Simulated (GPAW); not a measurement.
**TlCl (Fm-3m): G0W0 on several meshes in GPAW**

Wanted: mesh dependence and cost of G0W0 for TlCl (Fm-3m).

Main program and level: GPAW 26.7.0; LDA and many-body steps on it, plane waves.

Report form: the programs' logs are mostly left out.

## 1. Set-up

The structure is cubic, space group Fm-3m (No. 225). Conventional cell: a = 6.439 Å, b = 6.439 Å, c = 6.439 Å, α = 90.00°, β = 90.00°, γ = 90.00°. Nearest to Tl lie 6 Cl at 3.22 Å. Nearest to Cl lie 6 Tl at 3.22 Å. Farther neighbours and most contacts between anions are not listed.

Structure file:

```cif
data_structure
_symmetry_space_group_name_H-M 'Fm-3m'
_symmetry_Int_Tables_number 225
_cell_length_a 6.4391
_cell_length_b 6.4391
_cell_length_c 6.4391
_cell_angle_alpha 90.000
_cell_angle_beta 90.000
_cell_angle_gamma 90.000
_cell_volume 266.98
loop_
_atom_site_label
_atom_site_type_symbol
_atom_site_symmetry_multiplicity
_atom_site_Wyckoff_symbol
_atom_site_fract_x
_atom_site_fract_y
_atom_site_fract_z
_atom_site_occupancy
Tl1 Tl 4 a 0.00000 0.00000 0.00000 1
Cl1 Cl 4 b 0.50000 0.00000 0.00000 1
```

The cell and positions are those that the Materials Project relaxed with its own functionals (PBE, PBE+U or r2SCAN), kept fixed. This is not the form that TlCl usually takes at ambient conditions. Spin-orbit coupling is left out unless a step names it.

## 2. Empty states on the mesh, 4×4×4 mesh, 438 bands

This step: GPAW 26.7.0; DFT, LDA, plane waves, PAW.

The sums over transitions need many empty states on a uniform mesh; this step solves for them.

File run.py:

```python
import json
import numpy as np
from gpaw.mpi import world
from gpaw import GPAW

calc = GPAW('gs.gpw').fixed_density(kpts={'size': (4, 4, 4), 'gamma': True},
    parallel={'domain': 1, 'band': 1},
    txt='nscf.txt')
calc.diagonalize_full_hamiltonian(nbands=438)
calc.write('full.gpw', mode='all')
res = {}
kpts = calc.get_ibz_k_points()
res['kpts'] = kpts
res['eigenvalues'] = [calc.get_eigenvalues(kpt=k) for k in range(len(kpts))]
res['n_electrons'] = calc.get_number_of_electrons()

if world.rank == 0:
    with open('result.json', 'w') as f:
        json.dump(res, f, default=lambda x: x.tolist())
```

Started as:

```console
> mpirun -n 4 gpaw python run.py
```

Elapsed: 9.8 s, on 4 MPI ranks of Arm Neoverse V2, shared host; peak memory 1.4 GiB; 39 s of CPU time.

This step gave:

```
gap                                                           : 2.129 eV
k of the valence top                                          : 0.5, 0.5, 0.5
k of the conduction bottom                                    : 0.5, 0.5, 0.5
least direct gap                                              : 2.129 eV
k points computed                                             : 8
lowest point of the top converged band, above the valence top : 191.1508 eV
```

On this mesh the gap is 2.129 eV.

## 3. 4×4×4

G0W0 replaces the xc potential by the self-energy, built once from these orbitals. Only a window of levels is corrected, while the sums run over the empty bands that the input names.

This step: G0W0 on LDA, plane waves, PAW.

File run.py:

```python
import json
import numpy as np
from gpaw.mpi import world
from gpaw.response.g0w0 import G0W0

gw = G0W0('full.gpw',
    filename='gw',
    kpts=[0, 7],
    bands=(8, 12),
    ecut=60,
    nbands=70,
    integrate_gamma='WS',
    ppa=True)
gw.calculate()
res = {mode: {k: v for k, v in r.items() if k != 'sigma_eskwn'}
       for mode, r in gw.all_results.items()}

if world.rank == 0:
    with open('result.json', 'w') as f:
        json.dump(res, f, default=lambda x: x.tolist())
```

Started as:

```console
> mpirun -n 4 gpaw python run.py
```

Wall time 14 s (4 MPI ranks); peak memory 1.1 GiB; 56 s of CPU time.

This step gave:

```yaml
g0w0_gap_on_the_points_computed: 3.278 eV
least_direct_g0w0_gap_on_the_computed_points: 3.278 eV
z_at_the_valence_top: 0.7982
z_at_the_conduction_bottom: 0.8359
starting_gap_on_the_mesh: 2.129 eV
k_of_the_valence_top: 0.5, 0.5, 0.5
k_of_the_conduction_bottom: 0.5, 0.5, 0.5
```

The gap on the mesh goes from 2.13 eV to 3.28 eV, a correction of +1.15 eV.

## 4. Empty states on the mesh, 6×6×6 mesh, 80 bands

This step: DFT, LDA, plane waves, PAW.

File run.py:

```python
import json
import numpy as np
from gpaw.mpi import world
from gpaw import GPAW

calc = GPAW('gs.gpw').fixed_density(kpts={'size': (6, 6, 6), 'gamma': True},
    nbands=93,
    convergence={'bands': 80},
    txt='nscf.txt')
calc.write('full.gpw', mode='all')
res = {}
kpts = calc.get_ibz_k_points()
res['kpts'] = kpts
res['eigenvalues'] = [calc.get_eigenvalues(kpt=k) for k in range(len(kpts))]
res['n_electrons'] = calc.get_number_of_electrons()

if world.rank == 0:
    with open('result.json', 'w') as f:
        json.dump(res, f, default=lambda x: x.tolist())
```

Started as:

```console
> mpirun -n 4 gpaw python run.py
```

Wall time 17 s (4 MPI ranks); peak memory 0.72 GiB; 67 s of CPU time.

Numbers from this step:

```
gap                                                           : 2.129 eV
k of the valence top                                          : 0.5, 0.5, 0.5
k of the conduction bottom                                    : 0.5, 0.5, 0.5
least direct gap                                              : 2.129 eV
k points computed                                             : 16
lowest point of the top converged band, above the valence top : 54.5780 eV
```

On this mesh the gap is 2.129 eV.

## 5. 6×6×6

This step: G0W0 on LDA, plane waves, PAW.

File run.py:

```python
import json
import numpy as np
from gpaw.mpi import world
from gpaw.response.g0w0 import G0W0

gw = G0W0('full.gpw',
    filename='gw',
    kpts=[0, 15],
    bands=(8, 12),
    ecut=60,
    nbands=70,
    integrate_gamma='WS',
    ppa=True)
gw.calculate()
res = {mode: {k: v for k, v in r.items() if k != 'sigma_eskwn'}
       for mode, r in gw.all_results.items()}

if world.rank == 0:
    with open('result.json', 'w') as f:
        json.dump(res, f, default=lambda x: x.tolist())
```

Started as:

```console
> mpirun -n 4 gpaw python run.py
```

Elapsed: 57 s, on 4 MPI ranks; peak memory 1.6 GiB.

This step gave:

| Property | Result |
| --- | --- |
| G0W0 gap on the points computed | 3.285 eV |
| least direct G0W0 gap on the computed points | 3.285 eV |
| Z at the valence top | 0.7996 |
| Z at the conduction bottom | 0.8375 |
| starting gap on the mesh | 2.129 eV |
| k of the valence top | 0.5, 0.5, 0.5 |
| k of the conduction bottom | 0.5, 0.5, 0.5 |

Against G0W0 in GPAW (4×4×4 mesh, 70 bands, screening to 60 eV, Godby-Needs plasmon pole), the gap moves by +0.007 eV.

## 6. The runs together

Times are wall times on 4 MPI ranks of Arm Neoverse V2, shared host, good to a factor of about two.

```
  run   mesh  bands  screening cutoff (eV)  DFT gap (eV)  gap on the mesh (eV)  direct (eV)  time
4×4×4  4×4×4     70                     60         2.129                 3.278        3.278  14 s
6×6×6  6×6×6     70                     60         2.129                 3.285        3.285  57 s
```

## 7. Results

```
4×4×4        : 3.278 eV
6×6×6        : 3.285 eV
known limits : not at the basis limit; no spin-orbit coupling
```

What this shows: 6×6×6: +0.007 eV against 4×4×4. Bands and cutoff are finite, so the gap is not at the basis limit. The miss can reach some tenths of an eV and take either sign; the mesh is an error of its own. These stock PAW sets were not made for GW. In the G0W0 runs levels were corrected at 2 k points alone, so a gap called «on the mesh» is the least over those, and an edge elsewhere would be missed. Where an edge is built on 6p states of lead, bismuth or thallium, scalar-relativistic gaps usually stand too wide, by a few tenths to over one eV. The many-body steps are scalar-relativistic: spin-orbit coupling is not in them.

[Paths, hosts, dates, memory and timing lines, banners, echoed tables and standing remarks are left out of the program output.]

[Logs are printed without paths, hosts, clocks, repeated set-up lines and the standing remarks that a program may print on its own settings, such as how far it seeks lower states.]

[Runs of the session that timed out or met a known fault of the program may be left out.]

[Hosts, paths, dates, database ids (printed as entryN), source tags and the programs' standing remarks are cut or masked in the printed files.]
